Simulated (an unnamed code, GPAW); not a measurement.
# TiSe2 (model structure) sheet: optical absorption, part 2 of 2

Wanted: the polarisability per area and the absorbance of a TiSe2 (model structure) sheet. The cell was made here by substitution or stacking, whether or not such a phase is known. The cell is first relaxed with the unnamed code.

GPAW 26.7.0; DFT, PBE, plane-wave PAW (GPAW data sets), scalar-relativistic, RPA, optical limit.

So far: Set-up; Relaxation.

### 3. Ground state

The self-consistent density comes first; it also tells whether there is a gap, which decides the occupations and the need for a Drude term.

This step: DFT, PBE, plane-wave PAW (GPAW data sets), scalar-relativistic, ground state (GPAW 26.7.0).

The cell differs from the one that the last finished run ended in (c 30.123 → 19.415 Å).

gs.py

```python
from ase import Atoms
from ase.dft.bandgap import bandgap
from gpaw import GPAW, PW, FermiDirac

atoms = Atoms(['Se', 'Se', 'Ti'],
              cell=[[3.53699607, 0.00000000, 0.00000000],
                    [1.76849804, 3.06312845, 0.00000000],
                    [0.00000000, 0.00000000, 19.41534880]],
              scaled_positions=[[1.00000000, 0.00000000, 0.57984641],
                                [0.66666667, 0.66666667, 0.42015359],
                                [0.33333333, 0.33333333, 0.50000000]],
              pbc=[True, True, False])
atoms.calc = GPAW(mode=PW(400), xc='PBE', kpts={'size': (7, 7, 1), 'gamma': True},
                  occupations=FermiDirac(0.05), maxiter=150, txt='gs.txt')
print('energy (eV)', atoms.get_potential_energy())
print('Fermi level (eV)', atoms.calc.get_fermi_level())
print('valence electrons', atoms.calc.get_number_of_electrons())
print('gap (eV)', bandgap(atoms.calc, output=None)[0])
print('direct gap (eV)', bandgap(atoms.calc, direct=True, output=None)[0])
atoms.calc.write('gs.gpw')
```

Command:

```
> OMP_NUM_THREADS=1 python gs.py
```

Numbers of over 12 decimals in the logs are rounded to 6 here.

What it wrote:

```text
__  _  _
 | _ |_)|_||  |
 |__||  | ||/\| - 26.7.0

Versions:
  Python: 3.12.14
  ASE:    3.29.0
  Numpy:  2.5.5
  Scipy:  1.18.1
  Libxc:  7.0.0

Input parameters:
  mode=PW(ecut=400.0),
  kpts=MonkhorstPack(size=(7, 7, 1), gamma=True),
  maxiter=150,
  occupations=Occupations(name='fermi-dirac', width=0.05, fixmagmom=False),
  xc=XC(name='PBE')

Diagonalizing LCAO Hamiltonian
Converting LCAO to pw mode

           Se

        Ti
             Se

Atoms  # Å, Bohr magnetons
|   | symbol |        x |        y |         z |    initial magnetic moments |
| 0 |     Se | 3.536996 | 0.000000 | 11.257920 | ( 0.0000,  0.0000,  0.0000) |
| 1 |     Se | 3.536996 | 2.042086 |  8.157428 | ( 0.0000,  0.0000,  0.0000) |
| 2 |     Ti | 1.768498 | 1.021043 |  9.707674 | ( 0.0000,  0.0000,  0.0000) |

Unit cell  # Å
| periodic |        x |        y |         z |   lengths |    angles |
|      yes | 3.536996 | 0.000000 |  0.000000 |  3.536996 | 90.000000 |
|      yes | 1.768498 | 3.063128 |  0.000000 |  3.536996 | 90.000000 |
|       no | 0.000000 | 0.000000 | 19.415349 | 19.415349 | 60.000000 |

Number of symmetries: 1
Symmetry operations  # r_c * U_cc + t_c -> r_c
|   | kind |            matrix            |
| 0 |  E   |  1, 0, 0,  0, 1, 0,  0, 0, 1 |

BZ-sampling:
  Number of BZ points: 49
  Number of IBZ points: 25

  Monkhorst-Pack size: [7, 7, 1]
  Monkhorst-Pack shift: [0, 0, 0]

K-points  # in reciprocal-cell coordinates
|     |                                coordinates |     weight |
|   0 | (  0.00000000,   0.00000000,   0.00000000) | 0.02040816 |
|   1 | (  0.00000000,   0.14285714,   0.00000000) | 0.04081633 |
|   2 | (  0.00000000,   0.28571429,   0.00000000) | 0.04081633 |
|   3 | (  0.00000000,   0.42857143,   0.00000000) | 0.04081633 |
|   4 | (  0.14285714,  -0.42857143,   0.00000000) | 0.04081633 |
|   5 | (  0.14285714,  -0.28571429,   0.00000000) | 0.04081633 |
|   6 | (  0.14285714,  -0.14285714,   0.00000000) | 0.04081633 |
|   7 | (  0.14285714,   0.00000000,   0.00000000) | 0.04081633 |
|   8 | (  0.14285714,   0.14285714,   0.00000000) | 0.04081633 |
|   9 | (  0.14285714,   0.28571429,   0.00000000) | 0.04081633 |
| ... |                                            |            |
|  24 | (  0.42857143,   0.42857143,   0.00000000) | 0.04081633 |

Plane wave coefficients: 3832
Cutoff: 400.0 eV

Spin-components: 1 (collinear spins)
Bands:           19
Projectors:      16
Spin-degeneracy: 2
Datatype:        complex128

Parallelization:
  kpt:    1
  domain: 1
  band:   1

Density:
  Valence electrons: 24.0
  Components: 1
  Grid points: [18 18 90]
  Charge: 0.0  # |e|

Potential:
  Grid points: [18 18 90]

species:
  Se:
    name:    Selenium
    id:
    Z:       34.0
    valence: 6
    core:    28
    charge:  0.0  # [|e|]
    compensation charges:
      type: gauss
      rc: 0.27  # [Å]
      lmax: 2
    cutoffs:
      filter: 1.77  # [Å]
      core: 2.67  # [Å]
    projectors
    | kind |    occ | energy [eV] | rcut [Å] |
    |   4s |  2.000 |     -17.277 |    0.847 |
    |   4p |  4.000 |      -6.512 |    1.005 |
    |    s |        |       9.935 |    0.847 |
    |    p |        |      20.699 |    1.005 |
    |    d |        |       0.000 |    0.847 |

    Using partial waves for Se as LCAO basis

  Ti:
    name:    Titanium
    id:
    Z:       22.0
    valence: 12
    core:    10
    charge:  0.0  # [|e|]
    compensation charges:
      type: gauss
      rc: 0.38  # [Å]
      lmax: 2
    cutoffs:
      filter: 2.23  # [Å]
      core: 1.02  # [Å]
    projectors
    | kind |    occ | energy [eV] | rcut [Å] |
    |   3s |  2.000 |     -62.623 |    1.270 |
    |   4s |  2.000 |      -4.466 |    1.270 |
    |   3p |  6.000 |     -38.862 |    1.058 |
    |   4p |  0.000 |      -1.466 |    1.058 |
    |   3d |  2.000 |      -4.258 |    1.058 |
    |    d |        |      22.953 |    1.058 |

    Using partial waves for Ti as LCAO basis

Reference energy: -155431.078543  # eV

eigensolver:
  PPCG
  Converge bands: occupied
  niter=2

density mixing:
  MSR1-Mixer
  Pratt-step length: 0.05
  Maximum mixing coefficient: 0.75
  Old densities: 10
  SVD Regularization: 0.005
  Good broyden scale: 1.0
  Trust region scale: 1.0
  Backstep threshold: 4.0
  History deletion threshold: 6.0
  Fourier metric: weight=20.0, sigma=0.015

occupation numbers:
  Fermi-Dirac:
    width: 0.0500  # eV

poisson solver:
  ecut: 3200.0  # eV

xc functional:
  name: PBE with 2 nearest neighbor stencil

convergence criteria:
- Maximum [total energy] change in last 3 cyles: 0.0005 eV / valence electron
- Maximum integral of absolute [dens]ity change: 0.0001 electrons / valence electron
- Maximum integral of absolute [eigenst]ate change: 4e-08 eV^2 / valence electron
maximum number of iterations: 150

SCF iterations
|iter     |      energy | eigst |  dens |
|iter:   1||  -17.357842 | -0.11 |       |
|iter:   2||  -17.211996 | -2.14 | -1.11 |
|iter:   3||  -16.953487 | -1.83 | -1.19 |
|iter:   4||  -16.928013 | -2.27 | -1.44 |
|iter:   5||  -16.936094 | -2.97 | -1.78 |
|iter:   6||  -16.932792c| -3.62 | -2.20 |
|iter:   7||  -16.932819c| -4.65 | -3.07 |
|iter:   8||  -16.932822c| -5.36 | -3.50 |
|iter:   9||  -16.932822c| -5.99 | -4.27c|
|iter:  10||  -16.932822c| -6.48 | -4.86c|
|iter:  11||  -16.932822c| -6.99 | -5.45c|
|iter:  12||  -16.932822c| -7.40c| -6.01c|

Converged in 12 steps
Energy contributions relative to reference atoms: (reference = -155431.078543)

Energy contributions:
  Kinetic:          22.250983
  Coulomb:         -23.929439
  Zero:             -0.039480
  External:          0.000000
  Xc:              -15.210713
  Entropy:          -0.008345
  Spinorbit:         0.000000
  ----------------------------
  Free energy:     -16.936995
  Extrapolated:    -16.932822

dipole moment: (-19.718343, -11.384390, 0.000143)  # |e|*Ang

Fermi level: -1.770
Eigenvalues  # (at kpt = [0.000, 0.000, 0.000])
| band index |      eig [eV] | occ [0-2] |
|          0 |       -59.397 |     2.000 |
|        ... |               |           |
|          2 |       -35.611 |     2.000 |
|          3 |       -35.611 |     2.000 |
|          4 |       -15.345 |     2.000 |
|          5 |       -14.429 |     2.000 |
|          6 |        -6.211 |     2.000 |
|          7 |        -3.910 |     2.000 |
|          8 |        -3.910 |     2.000 |
|          9 |        -3.151 |     2.000 |
|         10 |        -1.276 |     0.000 |
|         11 |        -1.276 |     0.000 |
|         12 |        -1.270 |     0.000 |
|         13 |        -1.270 |     0.000 |
|         14 |        -0.923 |     0.000 |
|         15 |         1.743 |     0.000 |
|         16 |         1.743 |     0.000 |
|         17 |         2.845 |     0.000 |
|         18 |         3.321 |     0.000 |

No gap
No difference between direct/indirect transitions
vacuum-level: 3.597  # V

--- standard output ---
energy (eV) -16.932822
Fermi level (eV) -1.769849
valence electrons 24.0
gap (eV) 0.0
direct gap (eV) 0.0
```

Numbers from this step:

- energy: -16.93 eV
- Fermi energy: -1.770 eV
- electrons: 24

There are states at the Fermi level within the smearing, so the occupations stay smeared and the carriers get a Drude term.

### 4. Coarser mesh, 12×12×1

The spectrum is a sum over the zone, so the mesh is the first thing to converge.

This step: DFT, PBE, plane-wave PAW (GPAW data sets), scalar-relativistic, bands at fixed density (GPAW 26.7.0).

nscf.py

```python
from ase.dft.bandgap import bandgap
from gpaw import GPAW, FermiDirac

calc = GPAW('gs.gpw').fixed_density(kpts={'size': (12, 12, 1), 'gamma': True}, nbands=54, convergence={'bands': 48},
                                    occupations=FermiDirac(0.05), txt='nscf.txt')
print('gap (eV)', bandgap(calc, output=None)[0])
print('direct gap (eV)', bandgap(calc, direct=True, output=None)[0])
print('top band over the Fermi level (eV)', min(calc.get_eigenvalues(kpt=k)[47] for k in range(len(calc.get_ibz_k_points()))) - calc.get_fermi_level())
calc.write('full.gpw', mode='all')
```

Command:

```
> OMP_NUM_THREADS=1 python nscf.py
```

What it wrote:

```text
Diagonalizing LCAO Hamiltonian
Converting LCAO to pw mode
convergence criteria:
- Maximum integral of absolute [eigenst]ate change: 4e-08 eV^2 / valence electron
maximum number of iterations: 150

SCF iterations
|iter     |      energy | eigst |  dens |
|iter:   1||             | +3.38 |       |
|iter:   2||             | +2.00 |       |
|iter:   3||             | +1.08 |       |
|iter:   4||             | -0.06 |       |
|iter:   5||             | -1.08 |       |
|iter:   6||             | -2.01 |       |
|iter:   7||             | -2.83 |       |
|iter:   8||             | -3.63 |       |
|iter:   9||             | -4.34 |       |
|iter:  10||             | -4.97 |       |
|iter:  11||             | -5.49 |       |
|iter:  12||             | -5.94 |       |
|iter:  13||             | -6.32 |       |
|iter:  14||             | -6.67 |       |
|iter:  15||             | -6.97 |       |
|iter:  16||             | -7.31 |       |
|iter:  17||             | -7.69c|       |
SCF steps: 17
  __  _  _
 | _ |_)|_||  |
 |__||  | ||/\| - 26.7.0

Versions:
  Python: 3.12.14
  ASE:    3.29.0
  Numpy:  2.5.5
  Scipy:  1.18.1
  Libxc:  7.0.0

Input parameters:
  mode=PW(ecut=400.0),
  convergence={'bands': 48},
  gpts=array([18, 18, 90]),
  kpts=MonkhorstPack(size=(12, 12, 1), gamma=True),
  maxiter=150,
  nbands=54,
  occupations=Occupations(name='fermi-dirac', width=0.05, fixmagmom=False),
  parallel={},
  xc=XC(name='PBE')

--- standard output ---
gap (eV) 0.0
direct gap (eV) 0.0
top band over the Fermi level (eV) 17.045229
```

### 5. Dielectric function on the coarser mesh, 12×12×1

A change of the response mesh tests the sum over the zone.

This step: DFT, PBE, plane-wave PAW (GPAW data sets), scalar-relativistic, RPA, optical limit (GPAW 26.7.0).

df.py

```python
from gpaw.response.df import DielectricFunction

df = DielectricFunction('full.gpw', frequencies={'type': 'nonlinear', 'domega0': 0.03, 'omega2': 8},
                        ecut=50,
                        eta=0.1,
                        nbands=48,
                        truncation='2D',
                        rate=0.2,
                        txt='df.txt')
for direction in ['x']:
    df.get_polarizability(xc='RPA', direction=direction, filename=f'df_{direction}.csv')
```

Command:

```
> OMP_NUM_THREADS=1 python df.py
```

What it wrote:

```text
Using integrator: PointIntegrator
NonLinearFrequencyDescriptor(from 0.000 to 78.754 eV, 518 points)
Nonperiodic BCs:  [False False  True]
Using integrator: PointIntegrator
NonLinearFrequencyDescriptor(from 0.000 to 78.754 eV, 518 points)
Nonperiodic BCs:  [False False  True]
Using integrator: PointIntegrator

Calculating chi0 body with:
    Ground state adapter containing:
    Number of spins: 1
    Number of kpoints: 144
    Number of irreducible kpoints: 74
    Number of completely occupied states: 10
    Number of partially occupied states: 14

    Linear response parametrization:
    q_c: [0.0, 0.0, 0.0]
    Number of frequency points: 518
    Planewave cutoff: 50.0
    Number of bands: 48
    Number of planewaves: 167
    Broadening (eta): 0.1

Integrating chi0 body.

Symmetries of q_c:
    Direct symmetries (Uq -> q): 1
    Indirect symmetries (TUq -> q): 1
In total 2 allowed symmetries.

74 groups of equivalent kpoints. 48.611111% reduction.

Integral kind: spectral function

Calculating chi0 optical extensions with:
    Ground state adapter containing:
    Number of spins: 1
    Number of kpoints: 144
    Number of irreducible kpoints: 74
    Number of completely occupied states: 10
    Number of partially occupied states: 14

    Linear response parametrization:
    Number of frequency points: 518
    Planewave cutoff: 50.0
    Number of bands: 48
    Number of planewaves: 167
    Broadening (eta): 0.1
Integrating chi0 head and wings.

Symmetries of q_c:
    Direct symmetries (Uq -> q): 1
    Indirect symmetries (TUq -> q): 1
In total 2 allowed symmetries.

74 groups of equivalent kpoints. 48.611111% reduction.

Integral kind: spectral function wings

Calculating drude chi0 with:
    Number of frequency points:518
    Plasma frequency decay rate: 0.2 eV

    Ground state adapter containing:
    Number of spins: 1
    Number of kpoints: 144
    Number of irreducible kpoints: 74
    Number of completely occupied states: 10
    Number of partially occupied states: 14

Symmetries of q_c:
    Direct symmetries (Uq -> q): 1
    Indirect symmetries (TUq -> q): 1
In total 2 allowed symmetries.

74 groups of equivalent kpoints. 48.611111% reduction.

Integral kind: intraband
Plasma frequency:
[[1.19+0.j 0.  +0.j 0.  +0.j]
 [0.  +0.j 1.19-0.j 0.  -0.j]
 [0.  +0.j 0.  -0.j 0.01-0.j]]
```

Some rows of df_x.csv (energy; Re and Im without local fields; Re and Im with them):

```text
0.000000, 72.201817, 0.000000, 71.568831, 0.000000
0.460735, 9.651250, 11.467412, 9.084077, 11.287713
0.943989, 15.621630, 14.199023, 14.854844, 13.121691
1.451455, -3.809822, 5.118577, -4.111287, 5.174041
1.984998, -1.243138, 3.232737, -1.776217, 3.420430
2.546682, 1.955126, 3.386797, 1.569127, 3.255837
3.138794, 3.238980, 3.901555, 2.805985, 3.576586
3.763875, 0.915092, 6.448542, 0.810810, 5.625773
4.424758, -0.472491, 4.535366, -0.242147, 4.268545
5.124608, -1.535392, 2.554621, -1.561784, 2.645902
5.866977, -1.074714, 1.458075, -1.219614, 1.413196
6.655862, -0.031988, 0.936146, -0.224461, 0.911534
7.495775, 0.274705, 1.717629, 0.013588, 1.639700
8.391833, 0.097782, 1.969690, -0.199936, 1.734847
9.349861, 0.030590, 2.522438, -0.255643, 1.953544
10.376517, -1.424078, 1.949810, -1.206203, 1.589173
11.479449, -1.106321, 1.479322, -0.731496, 1.050462
12.667487, -1.002459, 0.944421, -0.711505, 0.768427
13.950874, -1.064247, 0.794788, -0.624288, 0.755329
```

The absorbance of the free sheet, E ∥ x has structure finer than the step of the table below, so its rows give means over 0.5 eV, whole bins alone (the curve runs from 0.619 to 15.0 eV). Peaks (eV: height): 1.14: 15.6, 1.84: 7.31, 3.55: 13.0, 3.85: 13.0, 4.52: 11.6, 9.89: 11.1, 12.02: 7.86.

Sum at mesh points, not converged in k. Table of absorbance of the free sheet, E ∥ x by photon energy; means over each step:

| photon energy (eV) | absorbance of the free sheet, E ∥ x (%) |
| --- | --- |
| 1.0 | 9.79 |
| 1.5 | 5.40 |
| 2.0 | 4.64 |
| 2.5 | 4.93 |
| 3.0 | 6.15 |
| 3.5 | 11.0 |
| 4.0 | 10.9 |
| 4.5 | 11.0 |
| 5.0 | 9.45 |
| 5.5 | 7.10 |
| 6.0 | 4.58 |
| 6.5 | 3.52 |
| 7.0 | 4.21 |
| 7.5 | 7.10 |
| 8.0 | 7.40 |
| 8.5 | 8.39 |
| 9.0 | 9.53 |
| 9.5 | 10.6 |
| 10.0 | 10.2 |
| 10.5 | 7.97 |
| 11.0 | 7.05 |
| 11.5 | 7.19 |
| 12.0 | 7.26 |
| 12.5 | 6.17 |
| 13.0 | 6.19 |
| 13.5 | 5.60 |
| 14.0 | 6.12 |
| 14.5 | 5.27 |

The Im polarisability per area, E ∥ x has structure finer than the step of the table below, so its rows give means over 0.5 eV, whole bins alone (the curve runs from 0.619 to 15.0 eV). Peaks (eV: height): 0.65: 15.4, 1.11: 25.5, 3.51: 6.71.

Sum at mesh points, not converged in k. The Im polarisability per area, E ∥ x by photon energy; means over each step:

| photon energy (eV) | Im polarisability per area, E ∥ x (Å) |
| --- | --- |
| 1.0 | 16.8 |
| 1.5 | 6.23 |
| 2.0 | 3.96 |
| 2.5 | 3.25 |
| 3.0 | 3.43 |
| 3.5 | 5.56 |
| 4.0 | 4.87 |
| 4.5 | 4.31 |
| 5.0 | 3.30 |
| 5.5 | 2.21 |
| 6.0 | 1.26 |
| 6.5 | 0.884 |
| 7.0 | 0.985 |
| 7.5 | 1.60 |
| 8.0 | 1.57 |
| 8.5 | 1.70 |
| 9.0 | 1.84 |
| 9.5 | 1.97 |
| 10.0 | 1.80 |
| 10.5 | 1.31 |
| 11.0 | 1.09 |
| 11.5 | 1.06 |
| 12.0 | 1.03 |
| 12.5 | 0.829 |
| 13.0 | 0.799 |
| 13.5 | 0.691 |
| 14.0 | 0.733 |
| 14.5 | 0.604 |

### 6. Results

In words: At this level (PBE, RPA) the TiSe2 sheet is metallic or nearly so and absorbs 3.3 % of green light at normal incidence. The carriers' damping of 0.2 eV is typed, not computed; it shapes the response at the lowest energies. The run has no spin polarisation; magnetic order or correlation, untested here, could change the spectrum. GPAW gives the polarisability directly, with the Coulomb interaction cut off across the sheet. In this version of GPAW the matrix elements of the optical limit are incomplete, which can lower ε − 1 by up to a tenth where first-row anions or d states rule, and shift it by more in d metals. GPAW's carrier term has the form −ωp²/(ω + i·rate)², which damps like twice the rate and fails at low energy, so the curves leave the lowest energies out. The sum runs over mesh points 0.17 Å⁻¹ apart with no interpolation, so peaks are partly noise of the mesh, and the Drude plasma energy, a sum over the Fermi surface, isn't converged. Besides steps told in other documents, this task had 1 step that ran out of time; those not told in a step above aren't shown.

[Machine, clock and banner lines and Python warnings are left out of the logs.]

[Logs are printed without paths, hosts, clocks, repeated set-up lines and the standing remarks that a program may print on its own settings, such as how far it seeks lower states.]

[Hosts, paths, dates, database ids (printed as entryN), source tags and the programs' standing remarks are cut or masked in the printed files.]
